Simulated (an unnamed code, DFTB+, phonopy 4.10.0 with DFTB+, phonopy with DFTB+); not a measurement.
# YSe (Fm-3m): a ladder of cost for phonons

Aim: how near do cheap force models come to DFT for the phonons of YSe (Fm-3m)?

Main program and level: unnamed code; DFT PBEsol, scalar-relativistic, plane waves, PAW (first level).

This is a report of a sequence of runs, with most program output left out.

## Step 1: The structure

The structure is cubic, space group Fm-3m (No. 225). Conventional cell: a = 5.703 Å, b = 5.703 Å, c = 5.703 Å, α = 90.00°, β = 90.00°, γ = 90.00°. Y has 6 Se at 2.85 Å nearest. Nearest to Se lie 6 Y at 2.85 Å. Farther neighbours and most contacts between anions are not listed.

Coordinates:

```cif
data_structure
_symmetry_space_group_name_H-M 'P 1'
_symmetry_Int_Tables_number 1
_cell_length_a 4.0326
_cell_length_b 4.0326
_cell_length_c 4.0326
_cell_angle_alpha 60.000
_cell_angle_beta 60.000
_cell_angle_gamma 60.000
_cell_volume 46.37
loop_
_atom_site_label
_atom_site_type_symbol
_atom_site_fract_x
_atom_site_fract_y
_atom_site_fract_z
_atom_site_occupancy
Y1 Y 0.50000 0.50000 0.50000 1
Se2 Se 0.00000 0.00000 0.00000 1
```

## Step 2: A first look

A cheap run with smearing and empty bands tells whether the crystal has a gap, which sets the smearing width and the k meshes later on.

input.yaml

```yaml
crystal:
  lattice:
    - [-2.8515, 0.0, 2.8515]
    - [0.0, 2.8515, 2.8515]
    - [-2.8515, 2.8515, 0.0]
  atoms:
    - { symbol: "Y", position: [0.5, 0.5, 0.5] }
    - { symbol: Se, position: [0.0, 0.0, 0.0] }
kpoints:
  mp_grid: { grid: [6, 6, 6] }
hamiltonian:
  xc: pbesol
scf:
  occupations: { method: gaussian, width: 0.1 }
output:
  forces: true
  stress: true
  eigenvalues: true
```

Command:

```sh
> dft run input.yaml --threads 2 --pin off --max-ram 5120MiB --backend cpu --events-out ev --progress --plain --runs-dir out
```

Run time: 0.26 s. Hardware: 2 threads of AMD EPYC 9R45, shared host; peak memory 0.35 GiB; 0.44 s of CPU time.

Worked out from the results:

| Property | Result |
| --- | --- |
| pressure | -0.6005 GPa |
| volume per atom | 23.19 Å³ |
| gap on the k-mesh | 0 eV |

No gap opens on this mesh, so smearing is kept; the start stands at -0.60 GPa.

## Step 3: Relaxing the cell and atoms

Harmonic phonons need atoms free of forces, and the cell at zero pressure is wanted, so the reference level first brings cell and atoms to rest.

Edit input.yaml of step 2 so:

```diff
@@ -9,3 +9,3 @@
 kpoints:
-  mp_grid: { grid: [6, 6, 6] }
+  mp_grid: { grid: [12, 12, 12] }
 hamiltonian:
@@ -18 +18,6 @@
   eigenvalues: true
+relax:
+  adjacent_minimum: "off"
+  f_tol: 0.005
+  max_steps: 80
+  cell: { stress_tol: 0.05 }
```

Elapsed: 2.3 s, on 2 threads; peak memory 0.44 GiB; 4.2 s of CPU time.

Step by step:

| step | energy less that of the first step (eV) | largest force component (eV/Å) | pressure (GPa) | volume (Å³) |
| --- | --- | --- | --- | --- |
| 1 | 0.0000 | 0.0000 | -0.62 | 46.37 |
| 2 | 0.0004 | 0.0000 | 0.82 | 45.61 |
| 3 | -0.0007 | 0.0000 | -0.01 | 46.04 |
| 4* | -0.0007 | 0.0000 | -0.01 | 46.04 |

Relaxation steps marked * repeat the geometry before them on a plane-wave basis chosen anew for their cell, so energy and pressure can jump there. Relaxation step 2 was tried and not accepted.

The run keeps the 48 symmetry operations that it works with, so distortions that break them were not tested.

| conventional cell, symmetrised | before | after | change |
| --- | --- | --- | --- |
| a (Å) | 5.703 | 5.689 | -0.2 % |
| b (Å) | 5.703 | 5.689 | -0.2 % |
| c (Å) | 5.703 | 5.689 | -0.2 % |
| volume (Å³/atom) | 23.19 | 23.02 | -0.7 % |

The relaxed structure:

```
Y Se
1.0
    -2.84471    0.00000    2.84471
     0.00000    2.84471    2.84471
    -2.84471    2.84471    0.00000
Y Se
1 1
Cartesian
  -2.8447 2.8447 2.8447
  0.0000 0.0000 0.0000
```

Worked out from the results:

* pressure: -0.009630 GPa
* volume per atom: 23.02 Å³

## Step 4: Tight relaxation

Linear response wants forces and stress near zero, so the relaxation is tightened. Mesh or smearing change with it, which can move the cell a little.

input.yaml

```yaml
crystal:
  lattice:
    - [-2.8447126552, 0.0, 2.8447126552]
    - [0.0, 2.8447126552, 2.8447126552]
    - [-2.8447126552, 2.8447126552, 0.0]
  atoms:
    - { symbol: "Y", position: [0.5, 0.5, 0.5] }
    - { symbol: Se, position: [0.0, 0.0, 0.0] }
kpoints:
  mp_grid: { grid: [12, 12, 12] }
hamiltonian:
  xc: pbesol
scf:
  occupations: { method: methfessel_paxton, width: 0.15 }
output:
  forces: true
  stress: true
  eigenvalues: true
  write_density: true
  write_potential: true
  elf: true
  volumetric_format: npy
relax:
  adjacent_minimum: "off"
  f_tol: 0.001
  max_steps: 60
  cell: { stress_tol: 0.01 }
```

Wall time 2.3 s (2 threads); peak memory 0.46 GiB; 4.2 s of CPU time.

Little changed from the start: no atom moved by 0.005 Å and no cell edge by 0.1 %.

Numbers from this step:

```
pressure        : -1.63e-5 GPa
volume per atom : 23.01 Å³
```

The pressure is down to 1.6e-5 GPa, small enough for phonons.

## Step 5: Reference phonons by linear response

Linear response needs no supercell and no finite shift, so it serves as the reference.

input.yaml

```yaml
crystal:
  lattice:
    - [-2.8444485778, 0.0, 2.8444485778]
    - [0.0, 2.8444485778, 2.8444485778]
    - [-2.8444485778, 2.8444485778, 0.0]
  atoms:
    - { symbol: "Y", position: [0.5, 0.5, 0.5] }
    - { symbol: Se, position: [0.0, 0.0, 0.0] }
kpoints:
  mp_grid: { grid: [12, 12, 12] }
hamiltonian:
  xc: pbesol
scf:
  occupations: { method: methfessel_paxton, width: 0.15 }
output:
  eigenvalues: true
phonons:
  method: dfpt
  qmesh: [3, 3, 3]
  temperatures: { t_max: 1000, t_step: 50 }
  qpath:
    path:
      - [[0.0, 0.0, 0.0], [0.0, 0.5, 0.5], [0.0, 0.625, 0.375]]
      - [[-0.375, 0.375, 0.0], [0.0, 0.0, 0.0], [0.0, 0.5, 0.0], [-0.25, 0.5, 0.25], [0.0, 0.5, 0.5]]
    npoints: 12
```

Run time: 88 s. Hardware: 2 threads; peak memory 2.1 GiB.

Numbers from this step:

```yaml
sum_rule_residual_before_enforcement: 3.60e-5 eV/Å²
lowest_frequency_on_the_path: 0 cm⁻¹
share_of_modes_beyond_3i_cm_minus1_on_the_dense_interpolated_mesh: 0
mean_frequency: 142.1 cm⁻¹
debye_temperature_second_moment: 284 K
logarithmic_mean_frequency: 129.1 cm⁻¹
highest_optical_zone_centre_mode_no_lo_to_term: 213.7 cm⁻¹
lowest_optical_zone_centre_mode: 213.7 cm⁻¹
lowest_mode_on_the_q_mesh_acoustic_ones_at_the_zone_centre_apart: 59.57 cm⁻¹
zero_point_energy_per_atom: 26.42 meV
heat_capacity_at_300_k: 23.87 J/(mol atoms K)
vibrational_entropy_at_300_k: 37.45 J/(mol atoms K)
```

Frequencies (cm⁻¹) at each irreducible wavevector; negative means imaginary. Frequencies by wavevector:

| q (fractions) | star | mode 1 | mode 2 | mode 3 | mode 4 | mode 5 | mode 6 |
| --- | --- | --- | --- | --- | --- | --- | --- |
| 0 0 0 | 1 | 0 | 0 | 0 | 213.7 | 213.7 | 213.7 |
| 0 0 0.3333 | 8 | 104 | 104 | 118 | 187.8 | 188.9 | 188.9 |
| 0 0.3333 0.3333 | 6 | 59.57 | 59.57 | 91.89 | 190 | 210.1 | 210.1 |
| 0 0.3333 -0.3333 | 12 | 69.19 | 95.43 | 105.5 | 188.2 | 188.6 | 206.6 |

No LO-TO term; unit eigenvectors of the mass-weighted matrix. Modes at Γ, with each element's share of the kinetic energy:

| mode | frequency (cm⁻¹) | symmetry | Y % | Se % |
| --- | --- | --- | --- | --- |
| 1 | 0.0 | T1u | 53 | 47 |
| 2 | 0.0 | T1u | 53 | 47 |
| 3 | 0.0 | T1u | 53 | 47 |
| 4 | 213.7 | T1u | 47 | 53 |
| 5 | 213.7 | T1u | 47 | 53 |
| 6 | 213.7 | T1u | 47 | 53 |

Displacements in mode 5 (213.7 cm⁻¹), the largest set to 1:
```
Y1  -0.85 -0.89  0.71
Se2  0.96  1.00 -0.80
```

The lowest mode on the 3×3×3 mesh, acoustic ones at Γ apart, lies at 60 cm⁻¹.

## Step 6: Forces on displaced supercells, DFTB+ GFN1-xTB

Moving one atom of a 3×3×3 supercell by 0.03 Å and reading all forces gives a row of force constants; symmetry keeps the number of cells small. Extended tight binding keeps a minimal basis and fitted matrix elements, to save cost against DFT; its parameters were fitted to molecules.

This step: GFN1-xTB tight binding, periodic (DFTB+ 25.1).

forces.py

```python
import os
import numpy as np
from ase.io import read, write
from ase.units import Rydberg
from ase.calculators.dftb import Dftb
from glob import glob

def calculator(label):
    return Dftb(label=label, directory=label, kpts={'size': (4, 4, 4), 'gamma': True}, Hamiltonian_='xTB', Hamiltonian_Method='GFN1-xTB', Hamiltonian_SCCTolerance=1e-8, Hamiltonian_MaxSCCIterations=200, Hamiltonian_Filling='Fermi { Temperature [K] = 1160 }', Hamiltonian_Mixer='Broyden { MixingParameter = 0.1 }')

forces = []
for name in sorted(glob('POSCAR-*')):
    atoms = read(name, format='vasp')
    atoms.calc = calculator(name.replace('POSCAR', 'disp'))
    forces.append(atoms.get_forces())
    print(name, 'energy', round(atoms.get_potential_energy(), 6), 'eV  largest force', round(float(abs(forces[-1]).max()), 5), 'eV/A', flush=True)
np.save('forces.npy', np.array(forces))
```

POSCAR

```
Y  Se
 1.0000000000000000
    -2.8444485777673449   -0.0000000000000000    2.8444485777673449
     0.0000000000000000    2.8444485777673449    2.8444485777673449
    -2.8444485777673449    2.8444485777673449    0.0000000000000000
 Y   Se 
   1   1
Direct
  0.5000000000000000  0.5000000000000000  0.5000000000000000
 -0.0000000000000000  0.0000000000000000 -0.0000000000000000
```

displace.py

```python
import phonopy
from phonopy.interface.calculator import read_crystal_structure, write_supercells_with_displacements
cell, info = read_crystal_structure('POSCAR', interface_mode='vasp')
ph = phonopy.Phonopy(cell, supercell_matrix=[3, 3, 3], primitive_matrix='P')
ph.generate_displacements(distance=0.03)
write_supercells_with_displacements('vasp', ph.supercell, ph.supercells_with_displacements)
ph.save('phonopy_disp.yaml')
print(len(ph.supercells_with_displacements), 'displaced supercells of', len(ph.supercell), 'atoms')
```

Command:

```sh
> python displace.py
> OMP_NUM_THREADS=2 python forces.py
```

The largest force components lie between 0.078 and 0.096 eV/Å.

## Step 7: Force constants by phonopy, DFTB+ GFN1-xTB

Forces over shifts give the constants, symmetry fills in the rest, and the drift of the forces is removed so that the acoustic modes vanish at Γ. Only wavevectors that fit the supercell are exact.

phonons.py

```python
import numpy as np
import phonopy

ph = phonopy.load('phonopy_disp.yaml', produce_fc=False, is_nac=False)
f = np.load('forces.npy')
ph.forces = f - f.mean(axis=1, keepdims=True)
ph.produce_force_constants()
ph.symmetrize_force_constants()
ph.run_mesh([3, 3, 3], is_gamma_center=True)
m = ph.get_mesh_dict()
for q, w, x in zip(m['qpoints'], m['weights'], m['frequencies']):
    print('q', np.round(q, 4), 'weight', w, 'THz', np.round(x, 3))
ph.run_mesh([15, 15, 15], is_gamma_center=True)
ph.run_thermal_properties(temperatures=[100, 300], cutoff_frequency=0.05)
for t, F, S, C in zip(*ph.thermal_properties.thermal_properties):
    print(f'T {t:.0f} K  F {F:.3f} kJ/mol  S {S:.3f} J/K/mol  Cv {C:.3f} J/K/mol')
```

Command:

```sh
> python phonons.py
```

Numbers from this step:

| Property | Result |
| --- | --- |
| share of modes beyond 3i cm⁻¹ on the dense interpolated mesh | 0.0904 |
| lowest frequency on the path | -45.32 cm⁻¹ |
| highest optical zone-centre mode (no LO-TO term) | 150.7 cm⁻¹ |
| lowest optical zone-centre mode | 150.7 cm⁻¹ |
| lowest mode on the q mesh (acoustic ones at the zone centre apart) | -39.35 cm⁻¹ |

No LO-TO term; unit eigenvectors of the mass-weighted matrix. Modes at Γ, with each element's share of the kinetic energy:

| mode | frequency (cm⁻¹) | symmetry | Y % | Se % |
| --- | --- | --- | --- | --- |
| 1 | 0.0 | T1u | 53 | 47 |
| 2 | 0.0 | T1u | 53 | 47 |
| 3 | 0.0 | T1u | 53 | 47 |
| 4 | 150.7 | T1u | 47 | 53 |
| 5 | 150.7 | T1u | 47 | 53 |
| 6 | 150.7 | T1u | 47 | 53 |

Frequencies (cm⁻¹) at each irreducible wavevector; negative means imaginary. Frequencies by wavevector:

| q (fractions) | star | mode 1 | mode 2 | mode 3 | mode 4 | mode 5 | mode 6 |
| --- | --- | --- | --- | --- | --- | --- | --- |
| 0 0 0 | 1 | 0 | 0 | 0 | 150.7 | 150.7 | 150.7 |
| 0.3333 0 0 | 8 | 76.17 | 76.17 | 90.69 | 129 | 129 | 157.9 |
| 0.3333 0.3333 0 | 6 | -39.35 | -39.35 | 93.44 | 152 | 162.8 | 162.8 |
| -0.3333 0.3333 0 | 12 | 20.81 | 58 | 91.89 | 143 | 147.9 | 167.4 |

Phonopy, no LO-TO term. The phonon branches at the labelled points (cm⁻¹):

| point | branch 1 | branch 2 | branch 3 | branch 4 | branch 5 | branch 6 |
| --- | --- | --- | --- | --- | --- | --- |
| Γ | 0 | 0 | 0 | 151 | 151 | 151 |
| halfway | -32 | -32 | 111 | 131 | 158 | 158 |
| X | -45 | -45 | 58 | 167 | 167 | 173 |
| halfway | -35 | -18 | 53 | 163 | 164 | 172 |
| U | 33 | 38 | 66 | 153 | 156 | 170 |
| jump to K | 33 | 38 | 66 | 153 | 156 | 170 |
| halfway | -30 | 91 | 94 | 120 | 148 | 158 |
| Γ | 0 | 0 | 0 | 151 | 151 | 151 |
| halfway | 60 | 60 | 68 | 138 | 138 | 159 |
| L | 99 | 99 | 110 | 110 | 124 | 145 |
| halfway | 56 | 56 | 108 | 125 | 153 | 157 |
| W | 8 | 8 | 104 | 125 | 168 | 168 |
| halfway | -40 | 48 | 49 | 154 | 167 | 171 |
| X | -45 | -45 | 58 | 167 | 167 | 173 |

Phonopy on the run's constants, 17x17x17 mesh, Gaussian sigma 2.0 cm-1. Phonon density of states against wavenumber; read off at these points; values in 1/cm⁻¹/cell:

| wavenumber (cm⁻¹) | Se | Y |
| --- | --- | --- |
| -55.0 | 0 | 0 |
| -50.0 | 2.9e-5 | 4.0e-5 |
| -45.0 | 0.00141 | 0.00204 |
| -40.0 | 0.00509 | 0.00726 |
| -35.0 | 0.00681 | 0.00949 |
| -30.0 | 0.00865 | 0.0117 |
| -25.0 | 0.00870 | 0.0117 |
| -20.0 | 0.00563 | 0.00776 |
| -15.0 | 0.00633 | 0.00874 |
| -10.0 | 0.00266 | 0.00349 |
| -5.0 | 9.7e-4 | 0.00118 |
| 0.0 | 0.00123 | 0.00156 |
| 5.0 | 9.2e-4 | 0.00119 |
| 10.0 | 0.0026 | 0.00341 |
| 15.0 | 0.00365 | 0.00498 |
| 20.0 | 0.00606 | 0.00891 |
| 25.0 | 0.00564 | 0.00801 |
| 30.0 | 0.00685 | 0.00977 |
| 35.0 | 0.00742 | 0.0107 |
| 40.0 | 0.00801 | 0.0121 |
| 45.0 | 0.00917 | 0.0138 |
| 50.0 | 0.0108 | 0.0171 |
| 55.0 | 0.00759 | 0.0122 |
| 60.0 | 0.0108 | 0.0174 |
| 60.9 | 0.0114 | 0.0185 |
| 65.0 | 0.01 | 0.0169 |
| 70.0 | 0.00901 | 0.0151 |
| 75.0 | 0.00912 | 0.0162 |
| 80.0 | 0.00966 | 0.0187 |
| 85.0 | 0.00959 | 0.0197 |
| 90.0 | 0.00764 | 0.0175 |
| 95.0 | 0.00849 | 0.0254 |
| 100.0 | 0.00794 | 0.0235 |
| 105.0 | 0.00586 | 0.0273 |
| 106.8 | 0.00528 | 0.0293 |
| 110.0 | 0.00548 | 0.0217 |
| 115.0 | 0.00674 | 0.00589 |
| 120.0 | 0.0111 | 0.00398 |
| 125.0 | 0.0297 | 0.0101 |
| 126.6 | 0.0331 | 0.00999 |
| 130.0 | 0.0254 | 0.00984 |
| 135.0 | 0.0281 | 0.0134 |
| 140.0 | 0.0294 | 0.0141 |
| 145.0 | 0.0306 | 0.0165 |
| 150.0 | 0.0409 | 0.0237 |
| 155.0 | 0.0505 | 0.0309 |
| 158.7 | 0.0663 | 0.0424 |
| 160.0 | 0.0654 | 0.0419 |
| 165.0 | 0.0516 | 0.0326 |
| 170.0 | 0.0191 | 0.0108 |
| 175.0 | 0.00126 | 6.4e-4 |
| 180.0 | 6.2e-7 | 6.2e-7 |

The thermal lines of the log leave the imaginary modes out and are not taken as results.

The top of the spectrum, reached at another wavevector, goes from 214 cm⁻¹ in the first level to 173 cm⁻¹ in the same cell, which was relaxed with PBEsol and not with GFN1-xTB. An imaginary mode of 39i cm⁻¹ appears.

## Step 8: The two compared: unnamed-code PBEsol and DFTB+ GFN1-xTB

Modes are matched by rank at each shared wavevector, so modes of unlike symmetry can be paired where their order differs.

Numbers from this step:

```yaml
root_mean_square_difference: 52.05 cm⁻¹
largest_difference: 98.92 cm⁻¹
root_mean_square_difference_on_the_path: 48.4 cm⁻¹
largest_difference_on_the_path: 100.6 cm⁻¹
```

The 12 of 21 modes that differ most. Frequencies side by side:

| q (reciprocal lattice) | mode | unnamed-code PBEsol (cm⁻¹) | DFTB+ GFN1-xTB (cm⁻¹) |
| --- | --- | --- | --- |
| 0 0 0 | 4 | 213.7 | 150.7 |
| 0 0 0 | 5 | 213.7 | 150.7 |
| 0 0 0 | 6 | 213.7 | 150.7 |
| 0 0 0.3333 | 4 | 187.8 | 129 |
| 0 0 0.3333 | 5 | 188.9 | 129 |
| 0 0.3333 0.3333 | 1 | 59.57 | -39.35 |
| 0 0.3333 0.3333 | 2 | 59.57 | -39.35 |
| 0 0.3333 0.3333 | 5 | 210.1 | 162.8 |
| 0 0.3333 0.3333 | 6 | 210.1 | 162.8 |
| 0 0.3333 -0.3333 | 1 | 69.19 | 20.81 |
| 0 0.3333 -0.3333 | 4 | 188.2 | 143 |
| 0 0.3333 -0.3333 | 5 | 188.6 | 147.9 |

Lines: unnamed-code PBEsol. The phonon branches at the labelled points (cm⁻¹):

| point | branch 1 | branch 2 | branch 3 | branch 4 | branch 5 | branch 6 |
| --- | --- | --- | --- | --- | --- | --- |
| Γ | 0 | 0 | 0 | 214 | 214 | 214 |
| halfway | 57 | 57 | 119 | 174 | 212 | 212 |
| X | 36 | 47 | 47 | 209 | 210 | 210 |
| halfway | 46 | 58 | 59 | 206 | 207 | 208 |
| U | 61 | 80 | 86 | 196 | 198 | 207 |
| K | 61 | 80 | 86 | 196 | 198 | 207 |
| halfway | 62 | 111 | 117 | 182 | 183 | 212 |
| Γ | 0 | 0 | 0 | 214 | 214 | 214 |
| halfway | 81 | 81 | 100 | 196 | 199 | 199 |
| L | 130 | 132 | 132 | 171 | 171 | 180 |
| halfway | 92 | 95 | 125 | 174 | 195 | 197 |
| W | 58 | 58 | 118 | 174 | 208 | 208 |
| halfway | 50 | 51 | 82 | 196 | 208 | 210 |
| X | 36 | 47 | 47 | 209 | 210 | 210 |

The same for DFTB+ GFN1-xTB:

| point | branch 1 | branch 2 | branch 3 | branch 4 | branch 5 | branch 6 |
| --- | --- | --- | --- | --- | --- | --- |
| Γ | 0 | 0 | 0 | 151 | 151 | 151 |
| X | -45 | -45 | 58 | 167 | 167 | 173 |
| U | 33 | 38 | 66 | 153 | 156 | 170 |
| K | 33 | 38 | 66 | 153 | 156 | 170 |
| Γ | 0 | 0 | 0 | 151 | 151 | 151 |
| L | 99 | 99 | 110 | 110 | 124 | 145 |
| W | 8 | 8 | 104 | 125 | 168 | 168 |
| X | -45 | -45 | 58 | 167 | 167 | 173 |

Differences on the mesh leave out the acoustic modes at Γ and count each listed wavevector once.

The largest difference on the solved modes is 98.9 cm⁻¹, 46 % of the first level's highest frequency, between 60 and 39i cm⁻¹ as paired by rank.

## Step 9: Relaxing the cell, DFTB+ GFN1-xTB

A level has its own equilibrium cell, which is sought here; levels that aren't relaxed below take the first one's cell. 

relax.py

```python
import os
import numpy as np
from ase.io import read, write
from ase.units import Rydberg
from ase.calculators.dftb import Dftb
from ase.constraints import FixSymmetry
from ase.optimize import BFGS
from ase.filters import FrechetCellFilter

def calculator(label):
    return Dftb(label=label, directory=label, kpts={'size': (12, 12, 12), 'gamma': True}, Hamiltonian_='xTB', Hamiltonian_Method='GFN1-xTB', Hamiltonian_SCCTolerance=1e-8, Hamiltonian_MaxSCCIterations=200, Hamiltonian_Filling='Fermi { Temperature [K] = 1160 }', Hamiltonian_Mixer='Broyden { MixingParameter = 0.1 }')

atoms = read('POSCAR')
atoms.set_constraint(FixSymmetry(atoms))
atoms.calc = calculator('relax')
opt = BFGS(FrechetCellFilter(atoms), trajectory='relax.traj')
if not opt.run(fmax=0.002, steps=60):
    raise RuntimeError('relaxation not converged')
print('cell', atoms.cell.cellpar().round(4), 'volume per atom', round(atoms.get_volume() / len(atoms), 4))
atoms.set_constraint()
if not os.environ.get('OMPI_COMM_WORLD_RANK', '0').strip('0'):
    write('POSCAR_relaxed', atoms, format='vasp', direct=True, parallel=False)
```

POSCAR is that of step 6.

Command:

```sh
> OMP_NUM_THREADS=2 python relax.py
```

Relaxation path:

| step | energy less that of the first step (eV) | volume (Å³) |
| --- | --- | --- |
| 1 | 0.0000 | 46.03 |
| 2 | -0.0688 | 47.34 |
| 3 | -0.2175 | 58.48 |
| 4 | -0.2591 | 54.49 |
| 5 | -0.2591 | 54.64 |
| 6 | -0.2591 | 54.61 |

| conventional cell, symmetrised | before | after | change |
| --- | --- | --- | --- |
| a (Å) | 5.689 | 6.023 | +5.9 % |
| b (Å) | 5.689 | 6.023 | +5.9 % |
| c (Å) | 5.689 | 6.023 | +5.9 % |
| volume (Å³/atom) | 23.01 | 27.31 | +18.6 % |

Final coordinates:

```
Y Se
1.0
    -3.01128    0.00000    3.01128
     0.00000    3.01128    3.01128
    -3.01128    3.01128    0.00000
Y Se
1 1
Direct
  0.50000 0.50000 0.50000
  0.00000 0.00000 0.00000
```

Worked out from the results:

| Item | Value |
| --- | --- |
| volume per atom | 27.31 Å³ |

Its volume is 18.6 % above that of the first level.

## Step 10: Forces on displaced supercells, DFTB+ GFN1-xTB (own cell)

forces.py is that of step 6.

POSCAR

```
Y  Se
 1.0000000000000000
    -3.0112817999999995    0.0000000000000000    3.0112818000000008
     0.0000000000000000    3.0112817999999981    3.0112818000000003
    -3.0112817999999999    3.0112817999999986    0.0000000000000000
 Y   Se 
   1   1
Direct
  0.5000000000000002  0.4999999999999998  0.4999999999999999
  0.0000000000000000  0.0000000000000000  0.0000000000000000
```

displace.py is that of step 6.

Command:

```sh
> python displace.py
> OMP_NUM_THREADS=2 python forces.py
```

The largest force components lie between 0.065 and 0.076 eV/Å.

(Continued in part 2 of 2.)

[Host names and launcher messages were left out of these logs when they were recorded.]

[Logs are printed without paths, hosts, clocks, repeated set-up lines and the standing remarks that a program may print on its own settings, such as how far it seeks lower states.]

[Hosts, paths, dates, database ids (printed as entryN), source tags and the programs' standing remarks are cut or masked in the printed files.]
